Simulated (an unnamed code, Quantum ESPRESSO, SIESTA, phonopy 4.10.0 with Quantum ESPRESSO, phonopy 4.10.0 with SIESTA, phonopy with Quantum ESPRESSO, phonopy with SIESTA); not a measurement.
# KCaF3 (Pm-3m): converging finite-displacement phonons

Which setting is enough for the force constants of KCaF3 (Pm-3m)?

Method: DFT LDA, plane waves, GBRV ultrasoft pseudopotentials (first level), in Quantum ESPRESSO 7.5.

Report form: the programs' logs are mostly left out.

## (1) The starting structure

Symmetry: Pm-3m, No. 221, cubic system. The conventional cell has a = 4.482 Å, b = 4.482 Å, c = 4.482 Å, α = 90.00°, β = 90.00°, γ = 90.00°. Nearest to K lie 12 F at 3.17 Å. Ca has 6 F at 2.24 Å nearest. F has 2 Ca at 2.24 Å and 4 K at 3.17 Å nearest. Farther neighbours and most contacts between anions are not listed.

## (2) A first look

A cheap run with smearing and empty bands tells whether the crystal has a gap, which sets the smearing width and the k meshes later on.

This step: DFT LDA, scalar-relativistic, plane waves, PAW; PAW set soft_1 (unnamed code).

File input.yaml:

```yaml
crystal:
  lattice:
    - [4.481726, 0.0, 0.0]
    - [0.0, 4.481726, 0.0]
    - [0.0, 0.0, 4.481726]
  atoms:
    - { symbol: K, position: [0.5, 0.5, 0.5] }
    - { symbol: Ca, position: [0.0, 0.0, 0.0] }
    - { symbol: F, position: [0.0, 0.5, 0.0] }
    - { symbol: F, position: [0.0, 0.0, 0.5] }
    - { symbol: F, position: [0.5, 0.0, 0.0] }
kpoints:
  mp_grid: { grid: [4, 4, 4] }
hamiltonian:
  xc: lda
  pseudopotentials: { kind: paw, paw: { folder: soft_1 }, xc_functional: pbe }
scf:
  occupations: { method: gaussian, width: 0.1 }
output:
  forces: true
  stress: true
  eigenvalues: true
```

On the command line:

```console
$ dft run input.yaml --threads 2 --pin off --max-ram 5120MiB --backend cpu --events-out ev --progress --plain --runs-dir out
```

Run time: 1.2 s. Hardware: 2 threads of Intel Xeon at 2.70GHz, shared host; peak memory 0.33 GiB.

Numbers from this step:

| Property | Result |
| --- | --- |
| pressure | -5.333 GPa |
| gap on the k-mesh | 5.806 eV |
| volume per atom | 18.00 Å³ |

A gap of 5.8 eV opens on this mesh, so the crystal is taken as an insulator; the start stands at -5.3 GPa.

## (3) Relaxing the cell, Quantum ESPRESSO LDA

A level has its own equilibrium cell, which is sought here; levels that aren't relaxed below take the first one's cell. Plane waves with GBRV ultrasoft potentials: the basis doesn't move with the atoms and converges with the cutoff.

This step: DFT LDA, plane waves, GBRV ultrasoft pseudopotentials (Quantum ESPRESSO 7.5).

File relax.py:

```python
import os
import numpy as np
from ase.io import read, write
from ase.calculators.espresso import Espresso, EspressoProfile
from ase.constraints import FixSymmetry
from ase.optimize import BFGS
from ase.filters import FrechetCellFilter

def calculator(label):
    return Espresso(profile=EspressoProfile(command='mpirun -n 2 pw.x -nk 2', pseudo_dir=os.path.abspath('pseudo')), directory=label,
                    pseudopotentials={'K': 'K.upf', 'Ca': 'Ca.upf', 'F': 'F.upf'}, kpts=(4, 4, 4),
                    input_data=dict(ecutwfc=61.0, ecutrho=366.0, occupations='smearing', smearing='gaussian', degauss=0.002, conv_thr=1e-10,
                                    mixing_beta=0.7, electron_maxstep=200, tprnfor=True, tstress=True))

atoms = read('POSCAR')
atoms.set_constraint(FixSymmetry(atoms, symprec=1e-3))
atoms.calc = calculator('relax')
opt = BFGS(FrechetCellFilter(atoms), trajectory='relax.traj')
if not opt.run(fmax=0.002, steps=80):
    raise RuntimeError('relaxation not converged')
print('cell', atoms.cell.cellpar().round(4), 'volume per atom', round(atoms.get_volume() / len(atoms), 4))
```

File POSCAR:

```
K  Ca F 
 1.0000000000000000
     4.4817260000000001    0.0000000000000000    0.0000000000000000
     0.0000000000000000    4.4817260000000001    0.0000000000000000
     0.0000000000000000    0.0000000000000000    4.4817260000000001
 K   Ca  F  
   1   1   3
Direct
  0.5000000000000000  0.5000000000000000  0.5000000000000000
  0.0000000000000000  0.0000000000000000  0.0000000000000000
  0.0000000000000000  0.5000000000000000  0.0000000000000000
  0.0000000000000000  0.0000000000000000  0.5000000000000000
  0.5000000000000000  0.0000000000000000  0.0000000000000000
```

On the command line:

```console
$ python relax.py
```

Step by step:

```csv
step,energy less that of the first step (eV),volume (Å³)
1,0.0000,90.02
2,-0.0151,89.55
3,-0.1669,79.43
4,-0.1709,80.78
5,-0.1709,80.61
```

```csv
"conventional cell, symmetrised",before,after,change
a (Å),4.482,4.320,-3.6 %
b (Å),4.482,4.320,-3.6 %
c (Å),4.482,4.320,-3.6 %
volume (Å³/atom),18.00,16.12,-10.5 %
```

The relaxed structure:

```
K Ca F
1.0
     4.31978    0.00000    0.00000
     0.00000    4.31978    0.00000
     0.00000    0.00000    4.31978
K Ca F
1 1 3
Direct
  0.50000 0.50000 0.50000
  0.00000 0.00000 0.00000
  0.00000 0.50000 0.00000
  0.00000 0.00000 0.50000
  0.50000 0.00000 0.00000
```

Numbers from this step:

```
volume per atom : 16.12 Å³
```

The cutoff is raised for this step, since the stress converges more slowly than the forces and a low one would shrink the cell.

## (4) Forces on displaced atoms, Quantum ESPRESSO LDA (own cell)

At the zone centre all cells move alike, so single atoms of the unit cell are moved, by 0.02 Å along the few directions that symmetry leaves unlike. A plane-wave run of another program serves as the yardstick of the series.

File forces.py:

```python
import os
import numpy as np
from ase.io import read, write
from ase.calculators.espresso import Espresso, EspressoProfile
from glob import glob

def calculator(label):
    return Espresso(profile=EspressoProfile(command='mpirun -n 2 pw.x -nk 2', pseudo_dir=os.path.abspath('pseudo')), directory=label,
                    pseudopotentials={'K': 'K.upf', 'Ca': 'Ca.upf', 'F': 'F.upf'}, kpts=(4, 4, 4),
                    input_data=dict(ecutwfc=45.0, ecutrho=270.0, occupations='smearing', smearing='gaussian', degauss=0.002, conv_thr=1e-10,
                                    mixing_beta=0.7, electron_maxstep=200, tprnfor=True, tstress=False))

forces = []
for name in sorted(glob('POSCAR-*')):
    atoms = read(name, format='vasp')
    atoms.calc = calculator(name.replace('POSCAR', 'disp'))
    forces.append(atoms.get_forces())
    print(name, 'energy', round(atoms.get_potential_energy(), 6), 'eV  largest force', round(float(abs(forces[-1]).max()), 5), 'eV/A', flush=True)
np.save('forces.npy', np.array(forces))
```

File POSCAR:

```
K  Ca F 
 1.0000000000000000
     4.3197753999999975    0.0000000000000000    0.0000000000000000
     0.0000000000000000    4.3197753999999975    0.0000000000000000
     0.0000000000000000    0.0000000000000000    4.3197753999999975
 K   Ca  F  
   1   1   3
Direct
  0.5000000000000000  0.5000000000000000  0.5000000000000000
  0.0000000000000000  0.0000000000000000  0.0000000000000000
  0.0000000000000000  0.5000000000000000  0.0000000000000000
  0.0000000000000000  0.0000000000000000  0.5000000000000000
  0.5000000000000000  0.0000000000000000  0.0000000000000000
```

File displace.py:

```python
import phonopy
from phonopy.interface.calculator import read_crystal_structure, write_supercells_with_displacements

cell, info = read_crystal_structure('POSCAR', interface_mode='vasp')
ph = phonopy.Phonopy(cell, supercell_matrix=[1, 1, 1], primitive_matrix='P')
ph.generate_displacements(distance=0.02)
write_supercells_with_displacements('vasp', ph.supercell, ph.supercells_with_displacements)
ph.save('phonopy_disp.yaml')
print(len(ph.supercells_with_displacements), 'displaced supercells of', len(ph.supercell), 'atoms')
```

On the command line:

```console
$ python displace.py
$ python forces.py
```

The largest force components lie between 0.020 and 0.22 eV/Å. The forces are taken at 45 Ry, well under the cutoff of the relaxation, so they carry a larger basis error.

## (5) From forces to phonons, Quantum ESPRESSO LDA (own cell)

Forces over shifts give the constants, symmetry fills in the rest, and the drift of the forces is removed so that the acoustic modes vanish at Γ.

File phonons.py:

```python
import numpy as np
import phonopy

ph = phonopy.load('phonopy_disp.yaml', produce_fc=False, is_nac=False)
f = np.load('forces.npy')
ph.forces = f - f.mean(axis=1, keepdims=True)
ph.produce_force_constants()
ph.symmetrize_force_constants()
ph.run_qpoints([[0, 0, 0]])
print('THz', np.round(ph.qpoints.frequencies[0], 3))
ph.set_irreps([0, 0, 0], degeneracy_tolerance=0.05)
ph.show_irreps()
```

On the command line:

```console
$ python phonons.py
```

Numbers from this step:

| Property | Result |
| --- | --- |
| highest optical zone-centre mode (no LO-TO term) | 474.4 cm⁻¹ |
| lowest optical zone-centre mode | -64.78 cm⁻¹ |

No LO-TO term; unit eigenvectors of the mass-weighted matrix. The modes at Γ (shares of kinetic energy by element, %) (negative means imaginary):

```csv
mode,frequency (cm⁻¹),symmetry,K %,Ca %,F %
1,-64.8,T1u,58,1,41
2,-64.8,T1u,58,1,41
3,-64.8,T1u,58,1,41
4,-16.8,T2u,0,0,100
5,-16.8,T2u,0,0,100
6,-16.8,T2u,0,0,100
7,0.0,T1u,29,29,42
8,0.0,T1u,29,29,42
9,0.0,T1u,29,29,42
10,173.9,T1u,13,42,45
11,173.9,T1u,13,42,45
12,173.9,T1u,13,42,45
13,474.4,T1u,0,28,72
14,474.4,T1u,0,28,72
15,474.4,T1u,0,28,72
```

Displacements in mode 1 (-64.8 cm⁻¹), the largest set to 1:
```
K1   0.47  0.36  1.00
Ca2 -0.04 -0.03 -0.09
F3  -0.40 -0.06 -0.85
F4  -0.40 -0.31 -0.17
F5  -0.08 -0.31 -0.85
```

Displacements in mode 13 (474.4 cm⁻¹), the largest set to 1:
```
K1   0.00  0.00  0.00
Ca2  0.00 -0.43  0.06
F3   0.00  1.00  0.01
F4   0.00 -0.05 -0.15
F5   0.00 -0.05  0.01
```

The lowest optical mode at Γ is imaginary, 65i cm⁻¹.

## (6) Forces on displaced atoms, shift 0.02 Å

A small shift can drown in the noise of the forces and a large one picks up anharmonic terms, so the shift is scanned. Strictly confined atomic orbitals (DZP) keep the basis small; forces then carry an error of the basis and a ripple from the real-space grid.

This step: DFT LDA, numerical atomic orbitals (DZP), PseudoDojo norm-conserving pseudopotentials converted to PSML (SIESTA 5.4.2).

File forces.py:

```python
import os
import numpy as np
from ase.io import read, write
from ase.units import Rydberg
from ase.calculators.siesta import Siesta
from ase.calculators.siesta.parameters import Species
from glob import glob

def calculator(label):
    return Siesta(label='siesta', directory=label, command='mpirun -n 2 siesta < PREFIX.fdf > PREFIX.out', xc='PW92', basis_set='DZP',
                  energy_shift=0.02 * Rydberg, mesh_cutoff=800 * Rydberg, spin='non-polarized', pseudo_path=os.path.abspath('pseudo'), symlink_pseudos=True,
                  species=[Species(symbol=e, basis_set='DZP', pseudopotential=e + '.psml') for e in ['K', 'Ca', 'F']],
                  fdf_arguments={'kgrid.MonkhorstPack': ['6 0 0 0.0', '0 6 0 0.0', '0 0 6 0.0'], 'SCF.DM.Tolerance': 1e-6, 'MaxSCFIterations': 200, 'SCF.MustConverge': True,
                                 'ElectronicTemperature': '0.01 eV', 'SCF.Mixer.Weight': 0.2, 'SCF.Mixer.History': 8, 'Diag.ParallelOverK': True,
                                 'Grid.CellSampling': ['0.5 0.5 0.0', '0.5 0.0 0.5', '0.0 0.5 0.5']})

forces = []
for name in sorted(glob('POSCAR-*')):
    atoms = read(name, format='vasp')
    atoms.calc = calculator(name.replace('POSCAR', 'disp'))
    forces.append(atoms.get_forces())
    print(name, 'energy', round(atoms.get_potential_energy(), 6), 'eV  largest force', round(float(abs(forces[-1]).max()), 5), 'eV/A', flush=True)
np.save('forces.npy', np.array(forces))
```

POSCAR is that of step 4.

displace.py is that of step 4.

On the command line:

```console
$ python displace.py
$ python forces.py
```

The largest force components lie between 0.035 and 0.34 eV/Å.

## (7) Force constants by phonopy, shift 0.02 Å

phonons.py is that of step 5.

On the command line:

```console
$ python phonons.py
```

The highest optical mode goes from 474 cm⁻¹ in the first run to 595 cm⁻¹ in the same cell. The imaginary modes of the first level are gone.

## (8) The two compared: Quantum ESPRESSO LDA GBRV ultrasoft 45 (own cell) and SIESTA LDA DZP, shift 0.02 A

Both runs label their modes, so like is set beside like.

Numbers from this step:

```yaml
root_mean_square_difference: 120.5 cm⁻¹
largest_difference: 177.1 cm⁻¹
```

Optical modes, paired by symmetry label. Frequencies side by side, by row:

```csv
q (reciprocal lattice),mode,Quantum ESPRESSO LDA GBRV ultrasoft 45 (own cell) (cm⁻¹),"SIESTA LDA DZP, shift 0.02 A (cm⁻¹)"
0 0 0,1,-64.78,112.3
0 0 0,2,-64.78,112.3
0 0 0,3,-64.78,112.3
0 0 0,4,-16.83,90.1
0 0 0,5,-16.83,90.1
0 0 0,6,-16.83,90.1
0 0 0,10,173.9,201.5
0 0 0,11,173.9,201.5
0 0 0,12,173.9,201.5
0 0 0,13,474.4,595.1
0 0 0,14,474.4,595.1
0 0 0,15,474.4,595.1
```

The largest difference on the solved modes is 177.1 cm⁻¹, 37 % of the first level's highest frequency, on a mode that goes from 65i to 112 cm⁻¹.

## (9) Forces on displaced atoms, shift 0.001 Å

forces.py is that of step 6.

POSCAR is that of step 6.

Edit displace.py of step 6 so:

```diff
@@ -5,3 +5,3 @@
 ph = phonopy.Phonopy(cell, supercell_matrix=[1, 1, 1], primitive_matrix='P')
-ph.generate_displacements(distance=0.02)
+ph.generate_displacements(distance=0.001)
 write_supercells_with_displacements('vasp', ph.supercell, ph.supercells_with_displacements)
```

On the command line:

```console
$ python displace.py
$ python forces.py
```

The largest force components lie between 0.0018 and 0.018 eV/Å; forces this small want a tight SCF.

## (10) From forces to phonons, shift 0.001 Å

phonons.py is that of step 7.

On the command line:

```console
$ python phonons.py
```

The highest optical mode goes from 474 cm⁻¹ in the first run to 595 cm⁻¹ in the same cell. The imaginary modes of the first level are gone.

## (11) The two compared: Quantum ESPRESSO LDA GBRV ultrasoft 45 (own cell) and SIESTA LDA DZP, shift 0.001 A

Numbers from this step:

| Quantity | Value |
| --- | --- |
| root-mean-square difference | 118.9 cm⁻¹ |
| largest difference | 176.5 cm⁻¹ |

Optical modes, paired by symmetry label. Frequencies side by side, by row:

```csv
q (reciprocal lattice),mode,Quantum ESPRESSO LDA GBRV ultrasoft 45 (own cell) (cm⁻¹),"SIESTA LDA DZP, shift 0.001 A (cm⁻¹)"
0 0 0,1,-64.78,111.7
0 0 0,2,-64.78,111.7
0 0 0,3,-64.78,111.7
0 0 0,4,-16.83,83.16
0 0 0,5,-16.83,83.16
0 0 0,6,-16.83,83.16
0 0 0,10,173.9,202.8
0 0 0,11,173.9,202.8
0 0 0,12,173.9,202.8
0 0 0,13,474.4,594.9
0 0 0,14,474.4,594.9
0 0 0,15,474.4,594.9
```

The largest difference on the solved modes is 176.5 cm⁻¹, 37 % of the first level's highest frequency, on a mode that goes from 65i to 112 cm⁻¹.

## (12) Displaced cells, shift 0.005 Å

forces.py is that of step 9.

POSCAR is that of step 9.

Edit displace.py of step 9 so:

```diff
@@ -5,3 +5,3 @@
 ph = phonopy.Phonopy(cell, supercell_matrix=[1, 1, 1], primitive_matrix='P')
-ph.generate_displacements(distance=0.001)
+ph.generate_displacements(distance=0.005)
 write_supercells_with_displacements('vasp', ph.supercell, ph.supercells_with_displacements)
```

On the command line:

```console
$ python displace.py
$ python forces.py
```

The largest force components lie between 0.0089 and 0.087 eV/Å.

## (13) From forces to phonons, shift 0.005 Å

phonons.py is that of step 10.

On the command line:

```console
$ python phonons.py
```

The highest optical mode goes from 474 cm⁻¹ in the first run to 597 cm⁻¹ in the same cell. The imaginary modes of the first level are gone.

## (14) Side by side: Quantum ESPRESSO LDA GBRV ultrasoft 45 (own cell) and SIESTA LDA DZP, shift 0.005 A

Numbers from this step:

```yaml
root_mean_square_difference: 120.7 cm⁻¹
largest_difference: 177.6 cm⁻¹
```

Optical modes, paired by symmetry label. Frequencies side by side, by row:

```csv
q (reciprocal lattice),mode,Quantum ESPRESSO LDA GBRV ultrasoft 45 (own cell) (cm⁻¹),"SIESTA LDA DZP, shift 0.005 A (cm⁻¹)"
0 0 0,1,-64.78,112.8
0 0 0,2,-64.78,112.8
0 0 0,3,-64.78,112.8
0 0 0,4,-16.83,87.14
0 0 0,5,-16.83,87.14
0 0 0,6,-16.83,87.14
0 0 0,10,173.9,203.8
0 0 0,11,173.9,203.8
0 0 0,12,173.9,203.8
0 0 0,13,474.4,597
0 0 0,14,474.4,597
0 0 0,15,474.4,597
```

The largest difference on the solved modes is 177.6 cm⁻¹, 37 % of the first level's highest frequency, on a mode that goes from 65i to 113 cm⁻¹.

## (15) Displaced cells, shift 0.05 Å

forces.py is that of step 12.

POSCAR is that of step 12.

Edit displace.py of step 12 so:

```diff
@@ -5,3 +5,3 @@
 ph = phonopy.Phonopy(cell, supercell_matrix=[1, 1, 1], primitive_matrix='P')
-ph.generate_displacements(distance=0.005)
+ph.generate_displacements(distance=0.05)
 write_supercells_with_displacements('vasp', ph.supercell, ph.supercells_with_displacements)
```

On the command line:

```console
$ python displace.py
$ python forces.py
```

The largest force components lie between 0.088 and 0.87 eV/Å.

## (16) Force constants by phonopy, shift 0.05 Å

phonons.py is that of step 13.

On the command line:

```console
$ python phonons.py
```

The highest optical mode goes from 474 cm⁻¹ in the first run to 596 cm⁻¹ in the same cell. The imaginary modes of the first level are gone.

## (17) Side by side: Quantum ESPRESSO LDA GBRV ultrasoft 45 (own cell) and SIESTA LDA DZP, shift 0.05 A

Worked out from the results:

- root-mean-square difference: 119.3 cm⁻¹
- largest difference: 175.3 cm⁻¹

Optical modes, paired by symmetry label. Frequencies side by side, by row:

```csv
q (reciprocal lattice),mode,Quantum ESPRESSO LDA GBRV ultrasoft 45 (own cell) (cm⁻¹),"SIESTA LDA DZP, shift 0.05 A (cm⁻¹)"
0 0 0,1,-64.78,110.6
0 0 0,2,-64.78,110.6
0 0 0,3,-64.78,110.6
0 0 0,4,-16.83,85.91
0 0 0,5,-16.83,85.91
0 0 0,6,-16.83,85.91
0 0 0,10,173.9,201.2
0 0 0,11,173.9,201.2
0 0 0,12,173.9,201.2
0 0 0,13,474.4,596.4
0 0 0,14,474.4,596.4
0 0 0,15,474.4,596.4
```

The largest difference on the solved modes is 175.3 cm⁻¹, 37 % of the first level's highest frequency, on a mode that goes from 65i to 111 cm⁻¹.

## (18) Displaced cells, shift 0.1 Å

forces.py is that of step 15.

POSCAR is that of step 15.

Edit displace.py of step 15 so:

```diff
@@ -5,3 +5,3 @@
 ph = phonopy.Phonopy(cell, supercell_matrix=[1, 1, 1], primitive_matrix='P')
-ph.generate_displacements(distance=0.05)
+ph.generate_displacements(distance=0.1)
 write_supercells_with_displacements('vasp', ph.supercell, ph.supercells_with_displacements)
```

On the command line:

```console
$ python displace.py
$ python forces.py
```

The largest force components lie between 0.18 and 1.8 eV/Å.

## (19) Force constants by phonopy, shift 0.1 Å

phonons.py is that of step 16.

On the command line:

```console
$ python phonons.py
```

The highest optical mode goes from 474 cm⁻¹ in the first run to 600 cm⁻¹ in the same cell. The imaginary modes of the first level are gone.

## (20) Side by side: Quantum ESPRESSO LDA GBRV ultrasoft 45 (own cell) and SIESTA LDA DZP, shift 0.1 A

Worked out from the results:

- root-mean-square difference: 118.5 cm⁻¹
- largest difference: 175.1 cm⁻¹

Optical modes, paired by symmetry label. Frequencies side by side, by row:

```csv
q (reciprocal lattice),mode,Quantum ESPRESSO LDA GBRV ultrasoft 45 (own cell) (cm⁻¹),"SIESTA LDA DZP, shift 0.1 A (cm⁻¹)"
0 0 0,1,-64.78,110.3
0 0 0,2,-64.78,110.3
0 0 0,3,-64.78,110.3
0 0 0,4,-16.83,78.35
0 0 0,5,-16.83,78.35
0 0 0,6,-16.83,78.35
0 0 0,10,173.9,200.1
0 0 0,11,173.9,200.1
0 0 0,12,173.9,200.1
0 0 0,13,474.4,599.9
0 0 0,14,474.4,599.9
0 0 0,15,474.4,599.9
```

The largest difference on the solved modes is 175.1 cm⁻¹, 37 % of the first level's highest frequency, on a mode that goes from 65i to 110 cm⁻¹.

(Part 1 of 2 ends here.)

[Host names and launcher messages were left out of these logs when they were recorded.]

[Logs are printed without paths, hosts, clocks, repeated set-up lines and the standing remarks that a program may print on its own settings, such as how far it seeks lower states.]

[Hosts, paths, dates, database ids (printed as entryN), source tags and the programs' standing remarks are cut or masked in the printed files.]
